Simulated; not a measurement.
# Moving the knobs of a GW run on BaWO4 (I4_1/a)

A base run on BaWO4 (I4_1/a), then changed inputs.

Main program and level: unnamed code; G0W0 on r2SCAN, plane waves, PAW.

This is a report of a sequence of runs, with most program output left out.

In doubt: masses and optical values from hybrid runs of this build are listed as unsure (step 3), which bears on the screening that GW takes from such a start.

### 1. The starting structure

It takes space group I4_1/a (No. 88, tetragonal). Conventional cell: a = 5.667 Å, b = 5.667 Å, c = 12.739 Å, α = 90.00°, β = 90.00°, γ = 90.00°. Nearest to Ba lie 8 O at 2.76 to 2.80 Å. W has 4 O at 1.79 Å nearest. O has 1 W at 1.79 Å and 2 Ba at 2.76 to 2.80 Å nearest. Farther neighbours and most contacts between anions are not listed.

The cell and positions are those that the Materials Project relaxed with its own functionals (PBE, PBE+U or r2SCAN), kept fixed. Spin-orbit coupling is left out unless a step names it. The default PAW set here is soft_2. Its files were made with PBE.

### 2. The base run: 4×4×4 mesh, 478 empty bands, screening to 102 eV

Now the one-shot GW correction: screening in the RPA, then the self-energy of the levels asked for.

input.yaml

```yaml
crystal:
  lattice:
    - [-2.833365905, 2.833365905, 6.36926687]
    - [2.833365905, -2.833365905, 6.36926687]
    - [2.833365905, 2.833365905, -6.36926687]
  atoms:
    - { symbol: Ba, position: [0.25, 0.75, 0.5] }
    - { symbol: Ba, position: [0.5, 0.5, 0.0] }
    - { symbol: W, position: [0.75, 0.25, 0.5] }
    - { symbol: W, position: [0.0, 0.0, 0.0] }
    - { symbol: O, position: [0.15214477, 0.04689186, 0.35623995] }
    - { symbol: O, position: [0.69065191, 0.79590482, 0.64376005] }
    - { symbol: O, position: [0.05934809, 0.45409518, 0.85623995] }
    - { symbol: O, position: [0.54590482, 0.40214477, 0.60525291] }
    - { symbol: O, position: [0.20409518, 0.84785523, 0.89474709] }
    - { symbol: O, position: [0.95310814, 0.30934809, 0.10525291] }
    - { symbol: O, position: [0.79689186, 0.94065191, 0.39474709] }
    - { symbol: O, position: [0.59785523, 0.20310814, 0.14376005] }
kpoints:
  mp_grid: { grid: [4, 4, 4] }
hamiltonian:
  xc: r2scan
scf:
  occupations: { method: fixed }
gw:
  n_empty_bands: 478
  ecut_chi: 102
  qp_bands: [v4, c4]
  qp_kpoints: band_edges
  screening: { model: contour_deformation }
```

The run is started by

```console
$ dft run input.yaml --threads 3 --pin off --max-ram 92160MiB --backend cuda --events-out ev --progress --plain --runs-dir out --devices 1 --max-vram 13GiB
```

Elapsed: 2.6 min, on 1 × NVIDIA H100 80GB HBM3 (shared by 6 runs) with 3 threads of AMD EPYC 7R13 (Zen 3), shared host; peak memory 2.8 GiB.

This step gave:

* bands summed: 526
* RPA ε∞ on this mesh (eigenvalues): 3.051, 3.052, 3.052
* plane waves in the screening matrix: 471
* q-points in the mesh: 64
* G0W0 gap on the mesh: 7.065 eV
* k of the valence top: 0, 0, 0
* k of the conduction bottom: -0.5, -0.5, -0.5
* starting gap on the mesh: 5.158 eV
* Z at the valence top: 0.7667
* Z at the conduction bottom: 0.8178
* least direct G0W0 gap on the computed points: 7.146 eV

The gap on the mesh goes from 5.16 eV to 7.07 eV, a correction of +1.91 eV. Between the two edge states, bare exchange in place of the xc potential would open the gap by 9.97 eV, and correlation takes back 8.06 eV.

### 3. Variant: starting point

This step: G0W0 on Hartree-Fock, plane waves, PAW.

input.yaml, as its differences from that of step 2:

```diff
@@ -21,3 +21,3 @@
 hamiltonian:
-  xc: r2scan
+  xc: hf
 scf:
@@ -25,4 +25,4 @@
 gw:
-  n_empty_bands: 478
-  ecut_chi: 102
+  n_empty_bands: 464
+  ecut_chi: 100
   qp_bands: [v4, c4]
```

Wall time 3.2 min (1 × NVIDIA H100 80GB HBM3 (shared by 6 runs) with 3 threads); peak memory 3.1 GiB.

The G0W0 gap on the mesh is 8.916 eV.

Against the base:

```
              setting    base       variant
                start  r2SCAN  Hartree-Fock
          empty bands     478           464
screening cutoff (eV)     102           100
```

```
                                    quantity  variant   base
                    starting gap on the mesh   14.573  5.158
                        G0W0 gap on the mesh    8.916  7.065
least direct G0W0 gap on the computed points    8.950  7.146
                        Z at the valence top    0.880  0.767
                  Z at the conduction bottom    0.910  0.818
```

### 4. Variant: other PAW set

This step: G0W0 on r2SCAN, plane waves, PAW.

input.yaml, as its differences from that of step 3:

```diff
@@ -21,3 +21,4 @@
 hamiltonian:
-  xc: hf
+  xc: r2scan
+  pseudopotentials: { kind: paw, source: jth }
 scf:
```

Elapsed: 2.7 min, on 1 × NVIDIA H100 80GB HBM3 (shared by 6 runs) with 3 threads; peak memory 7.3 GiB; 4.4 min of CPU time.

The G0W0 gap on the mesh is 7.169 eV.

Against the base:

```
              setting         base  variant
                files  default PAW  JTH PAW
          empty bands          478      464
screening cutoff (eV)          102      100
```

```
                                    quantity  variant   base
                    starting gap on the mesh    5.147  5.158
                        G0W0 gap on the mesh    7.169  7.065
least direct G0W0 gap on the computed points    7.261  7.146
                        Z at the valence top    0.767  0.767
                  Z at the conduction bottom    0.820  0.818
```

### 5. What came out

```yaml
base: 7.07 eV, 2.6 min
starting_point: 8.92 eV, 3.2 min
other_paw_set: 7.17 eV, 2.7 min
```

In words: Starting point: the gap moves by +1.85 eV (the plane-wave cutoff goes from 500 to 420 eV). The variant differs from the base in start, empty bands and screening cutoff together, so the change can't be laid to one of them. Other PAW set: the gap moves by +0.10 eV (the plane-wave cutoff goes from 500 to 1380 eV). The variant differs from the base in files, empty bands and screening cutoff together, so the change can't be laid to one of them. All runs here use a coarse mesh and modest cutoffs; they test settings and are not final values. The many-body steps are scalar-relativistic: spin-orbit coupling is not in them.

[Paths, hosts, dates, memory and timing lines, banners, echoed tables and standing remarks are left out of the program output.]

[Logs are printed without paths, hosts, clocks, repeated set-up lines and the standing remarks that a program may print on its own settings, such as how far it seeks lower states.]

[Runs of the session that timed out or met a known fault of the program may be left out.]

[Cells called generated may have been cut or substituted from an entry of the Crystallography Open Database or the Materials Project.]

[Hosts, paths, dates, database ids (printed as entryN), source tags and the programs' standing remarks are cut or masked in the printed files.]
